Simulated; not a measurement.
# The ZnS/CdS superlattice along [001]: levels across the interface, part 3 of 3

How do the two sides of the ZnS/CdS superlattice along [001] line up? Spin–orbit coupling is left out of the bands throughout.

DFT, LDA, plane-wave PAW, default files, scalar-relativistic.

So far: The starting structure; Relaxing the atoms; Bands by layer.

### 3. Bands by layer (continued)

The planar mean, electrostatic potential oscillates, so the rows of the table below give means over windows of 1.48 Å about each position, cut where the curve ends. Its first 14 maxima inside the range that stand out by 2 % of the span (Å: eV): 0.4: -2.22, 1.9: -2.24, 3.0: -2.22, 4.5: -2.23, 5.5: -2.22, 7.0: -2.22, 8.0: -2.23, 9.5: -0.827, 11.0: -0.848, 12.6: -0.805, 14.1: -0.789, 15.6: -0.809, 17.2: -0.817, 18.7: -0.797. Its first 14 minima: 1.2: -2.85, 2.5: -2.92, 3.7: -2.85, 5.0: -2.92, 6.2: -2.86, 7.6: -2.90, 8.6: -2.62, 10.2: -2.71, 11.9: -2.31, 13.4: -2.70, 14.8: -2.31, 16.3: -2.67, 18.0: -2.31, 19.4: -2.72.

From the valence-band maximum. Planar mean, electrostatic potential against z; means over each step:

```csv
z (Å),"planar mean, electrostatic potential (eV)"
0.74,-2.61
2.22,-2.56
3.70,-2.59
5.18,-2.54
6.66,-2.61
8.14,-2.55
9.62,-1.79
11.10,-1.70
12.58,-1.71
14.06,-1.72
15.54,-1.69
17.02,-1.74
18.50,-1.68
19.98,-1.80
21.46,-2.48
```

Shapes are the site's partial DOS without matrix elements, which overweights lines from ligand s bands. Intensity against emission energy less the core level's binding energy, zero at the valence-band maximum; read off at these points; values in % of the unpolarised maximum:

```csv
emission energy less the core level's binding energy (eV),Zn L-alpha,S K-beta,"S K-beta, E along x","S K-beta, E along y","S K-beta, E along z","S L2,3"
-15.0,0.624,0.456,0.455,0.455,0.458,4.88
-14.0,0.864,0.588,0.586,0.586,0.591,12.7
-13.0,1.39,0.832,0.828,0.828,0.838,53.5
-12.0,1.95,1.05,1.04,1.04,1.06,85.8
-11.0,2.14,1.29,1.28,1.28,1.31,18.5
-10.0,3.15,1.96,1.94,1.94,2.00,6.28
-9.0,5.80,3.97,3.88,3.88,4.16,3.31
-8.0,14.4,11.0,10.7,10.7,11.6,3.20
-7.0,56.5,15.1,15.5,15.5,14.3,5.85
-6.3,99.7,18.4,19.0,19.0,17.2,4.22
-6.0,88.3,17.6,18.0,18.0,16.9,4.23
-5.0,24.7,31.7,31.6,31.6,32.0,3.67
-4.0,10.2,40.5,40.2,40.2,41.3,5.61
-3.0,6.31,61.4,61.6,61.6,61.0,4.16
-2.0,5.03,96.6,96.3,96.3,97.4,2.82
-1.6,4.63,99.8,99.4,99.4,101,2.27
-1.0,3.76,85.6,85.5,85.5,85.7,1.37
0.0,1.79,26.8,27.4,27.4,25.6,0.387
1.0,0.977,6.46,6.52,6.52,6.33,0.251
```

Sums over each group's atoms; left-over states aren't shared out by site. Site centres, by row:

```csv
group,element,shell,occupied states,centre of occupied part (eV),centre up to the window's top (eV)
ZnS middle,S,3s,1.85,-11.59,-10.6
ZnS middle,S,3p,5.205,-2.93,-2.275
ZnS middle,Zn,4s,0.7628,-7.049,-0.8586
ZnS middle,Zn,3d,9.972,-6.146,-6.134
CdS middle,S,3s,1.862,-11.38,-10.48
CdS middle,S,3p,5.163,-2.65,-1.94
CdS middle,Cd,5s,0.7738,-6.251,-0.3727
CdS middle,Cd,4d,9.97,-7.462,-7.448
other atoms,Zn,4s,2.283,-7.075,-0.8597
other atoms,Zn,3d,29.92,-6.149,-6.136
other atoms,S,3s,11.14,-11.49,-10.54
other atoms,S,3p,31.1,-2.793,-2.105
other atoms,Cd,5s,2.328,-6.238,-0.3635
other atoms,Cd,4d,29.91,-7.466,-7.452
```

Window up to 5.9 eV. Shell moments, by row:

```csv
element,shell,occupied states an atom,centre of occupied part (eV),rms width of occupied part (eV),centre up to the window's top (eV),rms width up to the window's top (eV)
Zn,4s,0.7613,-7.069,3.791,-0.8594,6.301
Zn,3d,9.972,-6.148,1.095,-6.136,1.153
S,3s,1.856,-11.49,2.502,-10.54,4.399
S,3p,5.184,-2.793,1.922,-2.105,2.81
Cd,5s,0.7754,-6.241,3.706,-0.3658,5.683
Cd,5p*,0.2205,-2.624,1.901,4.019,2.493
Cd,4d,9.97,-7.465,1.31,-7.451,1.372
Zn,4p*,0.2065,-2.544,1.689,4.072,2.398
```

Shapes are the site's partial DOS without matrix elements, which overweights lines from ligand s bands. Emission peaks, by row:

```csv
line,energy (eV),height (%)
Zn L-alpha,-6.298,100
S K-beta,-6.398,18.54
S K-beta,-4.248,41.1
S K-beta,-1.648,100
"S K-beta, E along x",-6.448,19.23
"S K-beta, E along x",-1.648,99.62
"S K-beta, E along y",-6.448,19.23
"S K-beta, E along y",-1.648,99.62
"S K-beta, E along z",-4.348,42.7
"S K-beta, E along z",-1.698,100.8
"S L2,3",-12.3,100
"S L2,3",-7.048,5.906
```

Recipe: projected DOS times atomic cross section and asymmetry factor (unpolarised light, 54.7° from the beam), occupied states only, Fermi edge at 77 K, a Lorentzian width of 0.2 eV growing by 0.08 eV per eV of binding energy, and a resolution of 0.15 eV. Curves are cut 10 eV under the photon energy, above any shell that the free atom's threshold puts out of reach, or at the lower edge of the window: 11.1 eV at 21.2 eV, 15 eV at 60 eV, 15 eV at 150 eV, 15 eV at 1486.7 eV and 15 eV at 5414.7 eV. A star in tables and legends marks shells that hold the states left over by the projection (1.1 % of the filled ones), a stand-in for orbitals that the files don't project on. Matrix elements of the solid and inelastic losses aren't modelled, nor non-dipole terms, which matter above 3 keV.

How the area divides among the shells (%):

```csv
shell,21.2 eV,60 eV,150 eV,1486.7 eV,5414.7 eV
Zn 4s,0.0,0.1,0.2,0.7,2.7
Zn 3d,15.8,28.0,78.7,25.3,10.4
S 3s,0.0,2.2,3.8,8.3,20.7
S 3p,45.5,5.7,11.4,6.1,4.7
Cd 5s,0.0,0.1,0.1,0.6,3.2
Cd 4d,38.3,64.0,5.8,58.8,58.1
```

Regions along c: ZnS middle from 2.5 to 6.5 Å, CdS middle from 13.4 to 17.6 Å.

The largest force component on a free atom is 0.001 eV/Å, so the atoms are at rest for these settings too.

### 4. An end member: ZnS

System of this step: ZnS. Symmetry: I-4m2, No. 119, tetragonal system. The conventional cell has a = 3.897 Å, b = 3.897 Å, c = 5.026 Å, α = 90.00°, β = 90.00°, γ = 90.00°. Nearest to Zn lie 4 S at 2.32 Å. Nearest to S lie 4 Zn at 2.32 Å. Farther neighbours and most contacts between anions are not listed.

The pure end member fixes one end of the scale.

The input, input.yaml:

```yaml
crystal:
  lattice:
    - [3.8970422478, 0.0, 0.0]
    - [0.0, 3.8970422478, 0.0]
    - [0.0, 0.0, 5.0260012499]
  atoms:
    - { symbol: Zn, position: [0.0, 0.0, 0.0] }
    - { symbol: S, position: [0.5, 0.0, 0.25] }
    - { symbol: Zn, position: [0.5, 0.5, 0.5] }
    - { symbol: S, position: [0.0, 0.5, 0.75] }
kpoints:
  mp_grid: { grid: [8, 8, 6] }
scf:
  occupations: { method: fermi_dirac, width: 0.02 }
  n_extra_bands: 8
hamiltonian:
  xc: lda
  pseudopotentials: { kind: paw }
output:
  forces: true
  stress: true
  write_potential: true
  volumetric_format: []
  dos:
    projected: true
    de: 0.05
    e_range: [-30, 12]
    nscf_kmesh: { grid: [12, 12, 10] }
```

Command:

```
dft run input.yaml --threads 3 --pin off --max-ram 8192MiB --backend cpu --events-out ev --progress --plain --runs-dir out
```

Numbers of over 12 decimals in the logs are rounded to 6 here.

The program printed:

```text
[...]
Crystal: 4 atoms, lattice volume = 76.330 Å³
Basis set: ecut = 420 eV, 1505 PW (Γ)
Bands: 26, of which v1, the nominal top of the filled ones, is band 18 counted from 1 (17 counted from 0)
Symmetry: 16 space group operations
[...]
k-points: 60 of 384 (time reversal used)
[...]
SCF iter   1: F=—  HF=-8234.820668 eV  |F-HF|=—  |Δ(HF+E_count)|=         —  Δρ=7.14e-3  dr2=3.57e-2  ethr=1.77e-3  ⟨swp⟩=6.7  Hψ=7802  notcnv=0  defer=2
[...]
SCF iter   7: F=-8234.808361 eV  HF=-8234.808361 eV  |F-HF|=5.24e-9  |Δ(HF+E_count)|=   2.27e-7  Δρ=5.60e-6  dr2=2.85e-8  ethr=2.78e-10  ⟨swp⟩=10.1  Hψ=11023  notcnv=0
SCF 1 converged in 7 iterations: F = -8234.808361 eV  dr2 = 2.85e-8
[...]
SCF converged after 7 iterations
Free energy (F): -8234.808361 eV
[...]
Internal energy: -8234.808361 eV  (E = F + TS)
E sigma→0 (E₀):  -8234.808361 eV
Fermi energy:    7.020430 eV
[...]
--- Stress (GPa, compression-positive) ---
       -3.635498       0.000000      -0.000000
        0.000000      -3.635498       0.000000
       -0.000000      -0.000000      -0.014016
  P = ⅓ Tr σ = -2.4283 GPa (-24.283 kbar)
--- Band table (eV; the first three rows and the last of 60) ---
  k-point 0: bands = [... 14 lower, 3.2617, 5.8384, 5.8384, 6.1201, 7.9207, 8.7830, 9.2139, 12.1997, ... 4 higher]
  k-point 1: bands = [... 14 lower, 3.4093, 5.4595, 5.6141, 5.6141, 8.6733, 8.8893, 9.4723, 11.7404, ... 4 higher]
  k-point 2: bands = [... 14 lower, 3.8192, 4.4445, 5.0642, 5.0642, 9.2596, 9.8157, 10.0778, 10.8245, ... 4 higher]
  k-point 59: bands = [... 14 lower, 2.9299, 2.9299, 3.1149, 3.1149, 11.9003, 11.9003, 12.3403, 12.3403, ... 4 higher]
```

Elapsed: 13 s, on 3 threads of Intel Xeon at 2.80GHz (Skylake/Cascade Lake), shared host; peak memory 0.46 GiB; 31 s of CPU time.

This step gave:

```
free energy                                    : -8234.8084 eV
Fermi energy                                   : 7.020 eV
symmetry operations                            : 16
pressure                                       : -2.428 GPa
gap on the k-mesh                              : 1.801 eV
share of occupied states in no projected shell : 0.0113 of the occupied states in the window
```

From the valence-band maximum. The planar mean, electrostatic potential by z:

```csv
z (Å),"planar mean, electrostatic potential (eV)"
0.00,-3.05
0.28,-2.66
0.42,-2.39
0.70,-2.54
0.98,-2.80
1.12,-2.92
1.40,-2.92
1.68,-2.69
1.81,-2.54
2.09,-2.39
2.37,-2.94
2.51,-3.05
2.79,-2.66
3.07,-2.36
3.21,-2.54
3.49,-2.80
3.77,-2.97
3.91,-2.92
4.19,-2.69
4.47,-2.36
4.61,-2.39
4.89,-2.94
```

The spectra weight each projected shell by its atomic cross section (Dirac–Hartree–Slater) and angular factor, for unpolarised light with the analyser at 60° from the beam. Broadening, on top of any smearing of the DOS itself: a Gaussian of 0.15 eV and a Lorentzian of 0.2 eV plus 0.05 times the binding energy (full widths), Fermi edge at 20 K. Curves are cut 10 eV under the photon energy, above any shell that the free atom's threshold puts out of reach, or at the lower edge of the window: 11.2 eV at 21.2 eV, 15 eV at 100 eV, 15 eV at 1486.7 eV, 15 eV at 5950 eV and 15 eV at 8047.8 eV. Dipole terms alone, which is rough above 3 keV; no background, satellites or final-state effects.

How the area divides among the shells (%):

```csv
shell,21.2 eV,100 eV,1486.7 eV,5950 eV,8047.8 eV
Zn 4s,0.1,0.2,2.2,12.0,15.6
Zn 3d,38.2,89.0,75.3,35.2,25.7
S 3s,0.0,2.7,13.2,44.0,51.0
S 3p,61.4,8.0,9.2,8.5,7.4
```

Cross sections used, in Mb an electron:

```csv
shell,21.2 eV,100 eV,1486.7 eV,5950 eV,8047.8 eV
Zn 4s,0.018,0.026,4.0e-4,2.2e-5,1.1e-5
Zn 3d,0.39,0.78,0.0011,5.4e-6,1.5e-6
S 3s,-,0.12,9.8e-4,3.4e-5,1.5e-5
S 3p,1.1,0.13,2.5e-4,2.5e-6,8.4e-7
```

### 5. An end member: CdS

System of this step: CdS. It takes space group I-4m2 (No. 119, tetragonal). The conventional cell has a = 3.897 Å, b = 3.897 Å, c = 6.107 Å, α = 90.00°, β = 90.00°, γ = 90.00°. Nearest to Cd lie 4 S at 2.48 Å. Nearest to S lie 4 Cd at 2.48 Å. Farther neighbours and most contacts between anions are not listed.

The pure end member fixes one end of the scale.

input.yaml, the sections that differ from step 4:

```yaml
crystal:
  lattice:
    - [3.8970422478, 0.0, 0.0]
    - [0.0, 3.8970422478, 0.0]
    - [0.0, 0.0, 6.1072568414]
  atoms:
    - { symbol: Cd, position: [0.0, 0.0, 0.0] }
    - { symbol: S, position: [0.5, 0.0, 0.25] }
    - { symbol: Cd, position: [0.5, 0.5, 0.5] }
    - { symbol: S, position: [0.0, 0.5, 0.75] }
output:
  forces: true
  stress: true
  write_potential: true
  volumetric_format: []
  dos:
    projected: true
    de: 0.05
    e_range: [-30, 12]
    nscf_kmesh: { grid: [12, 12, 8] }
# kpoints, scf, hamiltonian: as in step 4
```

The program printed:

```text
[...]
Crystal: 4 atoms, lattice volume = 92.751 Å³
Basis set: ecut = 420 eV, 1813 PW (Γ)
Bands: 34, of which v1, the nominal top of the filled ones, is band 26 counted from 1 (25 counted from 0)
Symmetry: 16 space group operations
[...]
k-points: 60 of 384 (time reversal used)
[...]
SCF iter   1: F=—  HF=-17977.249742 eV  |F-HF|=—  |Δ(HF+E_count)|=         —  Δρ=8.50e-3  dr2=6.22e-2  ethr=1.77e-3  ⟨swp⟩=6.4  Hψ=8634  notcnv=0  defer=1
[...]
SCF iter   7: F=-17977.229370 eV  HF=-17977.229370 eV  |F-HF|=1.15e-9  |Δ(HF+E_count)|=   7.15e-8  Δρ=2.01e-6  dr2=3.42e-9  ethr=1.92e-10  ⟨swp⟩=11.6  Hψ=12375  notcnv=0
SCF 1 converged in 7 iterations: F = -17977.229370 eV  dr2 = 3.42e-9
[...]
SCF converged after 7 iterations
Free energy (F): -17977.229370 eV
[...]
Internal energy: -17977.229370 eV  (E = F + TS)
E sigma→0 (E₀):  -17977.229370 eV
Fermi energy:    8.177560 eV
[...]
--- Stress (GPa, compression-positive) ---
        2.471032       0.000000      -0.000000
        0.000000       2.471032      -0.000000
       -0.000000       0.000000       0.022068
  P = ⅓ Tr σ = 1.6547 GPa (16.547 kbar)
--- Band table (eV; the first three rows and the last of 60) ---
  k-point 0: bands = [... 22 lower, 5.7820, 7.3310, 7.7382, 7.7382, 8.5973, 11.1574, 12.4348, 13.9662, ... 4 higher]
  k-point 1: bands = [... 22 lower, 5.8936, 6.7243, 7.5736, 7.5736, 9.2185, 11.2089, 12.4438, 13.6878, ... 4 higher]
  k-point 2: bands = [... 22 lower, 6.2067, 6.2067, 7.1616, 7.1616, 10.1813, 11.2758, 12.4480, 13.1100, ... 4 higher]
  k-point 59: bands = [... 22 lower, 5.0653, 5.0653, 5.0715, 5.0715, 12.5756, 12.5756, 12.7967, 12.7967, ... 4 higher]
```

Elapsed: 14 s, on 3 threads; peak memory 0.51 GiB; 38 s of CPU time.

Numbers from this step:

* free energy: -17977.2294 eV
* Fermi energy: 8.178 eV
* pressure: 1.655 GPa
* gap on the k-mesh: 0.8591 eV
* share of occupied states in no projected shell: 0.0116 of the occupied states in the window

Maxima picked by a test of local sharpness, so broad peaks and shoulders can be missing; peaks within 0.45 eV of a curve's cut are left out. Valence peaks, by row:

```csv
photon energy (eV),binding energy (eV),height (% of the maximum within 13 eV),main shell,its share (%)
21.2,7.758,100,Cd 4d,92.79
21.2,4.358,20.41,S 3p,90.72
21.2,1.508,38.16,S 3p,94.1
150,12.36,50.41,S 3s,93.61
150,7.808,100,Cd 4d,85.08
150,4.358,37.21,S 3p,84.35
150,1.508,63.7,S 3p,95.59
1487,12.36,10.27,S 3s,73.43
1487,7.708,100,Cd 4d,99.27
1487,4.358,4.099,Cd 4d,46.45
5950,12.36,26.47,S 3s,84.18
5950,7.708,100,Cd 4d,98.38
5950,4.358,8.436,Cd 5s,57.68
9252,12.36,40.89,S 3s,85.27
9252,7.708,100,Cd 4d,97.33
9252,4.358,14.01,Cd 5s,71.25
```

From the valence-band maximum. Table of planar mean, electrostatic potential by z:

z (Å), planar mean, electrostatic potential (eV) and a bar from the least value:
```
     0.00      -2.78 
     0.27      -2.28 ########
     0.41      -1.80 ###############
     0.68      -0.95 #############################
     0.81      -0.89 ##############################
     1.09      -1.67 #################
     1.22      -2.10 ###########
     1.49      -2.39 ######
     1.63      -2.37 ######
     1.90      -1.91 ##############
     2.04      -1.42 #####################
     2.31      -0.87 ##############################
     2.44      -1.10 ##########################
     2.71      -2.04 ############
     2.85      -2.48 #####
     3.12      -2.75 #
     3.26      -2.48 #####
     3.53      -1.55 ###################
     3.66      -1.10 ##########################
     3.94      -1.00 ############################
     4.07      -1.42 #####################
     4.34      -2.24 #########
     4.48      -2.37 ######
     4.75      -2.32 #######
     4.89      -2.10 ###########
     5.16      -1.18 #########################
     5.29      -0.89 ##############################
     5.56      -1.31 #######################
     5.70      -1.80 ###############
     5.97      -2.64 ##
```

Recipe: projected DOS times atomic cross section and asymmetry factor (unpolarised light, 90° from the beam), occupied states only, Fermi edge at 300 K, a Lorentzian width of 0.1 eV growing by 0.05 eV per eV of binding energy, and a resolution of 0.15 eV. Curves are cut 10 eV under the photon energy, above any shell that the free atom's threshold puts out of reach, or at the lower edge of the window: 11.2 eV at 21.2 eV, 14.4 eV at 150 eV, 14.4 eV at 1486.7 eV, 14.4 eV at 5950 eV and 14.4 eV at 9251.7 eV. Matrix elements of the solid and inelastic losses aren't modelled, nor non-dipole terms, which matter above 3 keV.

How the area divides among the shells (%):

```csv
shell,21.2 eV,150 eV,1486.7 eV,5950 eV,9251.7 eV
Cd 5s,0.0,1.4,1.1,5.7,10.1
Cd 4d,52.7,31.0,87.4,73.5,63.0
S 3s,0.0,18.0,7.1,17.7,24.0
S 3p,47.0,49.6,4.4,2.8,2.4
```

Cross sections used, in Mb an electron:

```csv
shell,21.2 eV,150 eV,1486.7 eV,5950 eV,9251.7 eV
Cd 5s,0.0084,0.012,3.6e-4,2.6e-5,1.0e-5
Cd 4d,0.96,0.037,0.0026,3.2e-5,6.4e-6
S 3s,-,0.067,9.8e-4,3.4e-5,1.0e-5
S 3p,1.1,0.071,2.5e-4,2.5e-6,5.0e-7
```

### 6. Outcome

| Item | Value |
| --- | --- |
| valence top of CdS above that of ZnS | -0.03 eV (mean potential over one period in the middle of each side, tied to the strained bulks) |
| gaps of the strained bulks | ZnS 1.80 eV, CdS 0.86 eV |

The valence top of CdS above that of ZnS comes to -0.03 eV. Step by step: the mean potential in the middle of the ZnS side and of the CdS side, each less its bulk's mean potential counted from that bulk's valence top, puts the two valence tops at +0.11 and +0.08 eV on the superlattice's scale. A full set of core levels wasn't obtained in this session. At 21.2 eV the valence spectrum has its highest listed peaks within 10.7 eV at 1.7 eV (S 3p), 4.5 eV (S 3p), 6.4 eV (Zn 3d) and 7.6 eV (Cd 4d). At 1486.7 eV the valence spectrum has its highest listed peaks within 13 eV at 6.4 eV (Zn 3d) and 7.6 eV (Cd 4d). The shell named is the one with most of the intensity, cross sections included, not always the one with most states there. In the main run, from 1486.7 eV towards hard X-rays the S 3s share grows by 12 points, as its cross section falls more slowly with photon energy than those of the shells it gains on. Semilocal functionals put filled localised shells such as Zn 3d too near the top of the filled states. Spin–orbit coupling is left out, which matters for the heavy atoms here. The offset carries the semilocal error of both valence tops and lacks spin–orbit coupling, and each side is only a few planes thick. Semilocal gaps are too small as a rule.

[Logs are printed without paths, hosts, clocks, repeated set-up lines and the standing remarks that a program may print on its own settings, such as how far it seeks lower states.]

[Hosts, paths, dates, database ids (printed as entryN), source tags and the programs' standing remarks are cut or masked in the printed files.]

[Maps of the electrostatic potential energy from the program leave out the sawtooth potential of an applied field or a dipole correction, so their vacuum need not be flat; work functions include it.]
